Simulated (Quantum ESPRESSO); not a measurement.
# CdS (Hawleyite): pressure against volume, fitted and tested on a withheld row

System: CdS (Hawleyite), 1 Cd and 1 S in the cell, space group F-43m. From the study “CdS (Hawleyite): zone-centre phonons”.

Method: DFT PBE, scalar-relativistic, plane waves, GBRV ultrasoft pseudopotentials (Quantum ESPRESSO 7.5). Settings shared by all rows: cutoff 50 Ry, 8×8×8 k-mesh, fixed occupations, SCF threshold 1.00e-12 Ry.

Each row is one run; the cell is scaled evenly and the fractional positions agree within 0.0002.

The table, with one value held back (times on 4 MPI ranks of Intel Xeon Platinum 8375C at 2.90GHz (Ice Lake), shared host):

| volume (Å³/atom) | pressure (GPa) | time |
| --- | --- | --- |
| 24.267 | 4.335 | 8.2 s |
| 25.041 | 2.166 | 10 s |
| 25.816 | ? | 7.4 s |
| 26.59 | -1.222 | 8.8 s |
| 27.365 | -2.539 | 11 s |

**Question.** Fit the rows given and predict the pressure at volume = 25.816 Å³/atom.

**Law.** The bulk modulus is B = −dP/d ln V, and it changes with volume, so the pressure is fitted as a parabola in u = ln(V/25.816). In symbols, P = c0 + c1 u + c2 u², with pressure in GPa.

**Fit.** Least squares on 4 rows gives c0 = 0.32846, c1 = -56.662 and c2 = 129.469.

| volume (Å³/atom) | u | computed | fit | computed − fit |
| --- | --- | --- | --- | --- |
| 24.267 | -0.061877 | 4.335 | 4.3302 | 0.0048 |
| 25.041 | -0.03048 | 2.166 | 2.1758 | -0.0098 |
| 26.59 | 0.029541 | -1.222 | -1.2324 | 0.0104 |
| 27.365 | 0.05827 | -2.539 | -2.5337 | -0.0053 |

At V = 25.816, where u = 0, the slope gives B = −dP/d ln V = 56.7 GPa. The fit crosses zero pressure at u = 0.00588, V = 25.97 Å³/atom.

**Prediction.** At volume = 25.816 Å³/atom, u = 0, so the law predicts 0.3285 GPa. The computed value is 0.333 GPa, 0.0045 above the prediction. The row lies between fitted rows, so this is an interpolation.

[Hosts, paths, dates, database ids (printed as entryN), source tags and the programs' standing remarks are cut or masked in the printed files.]
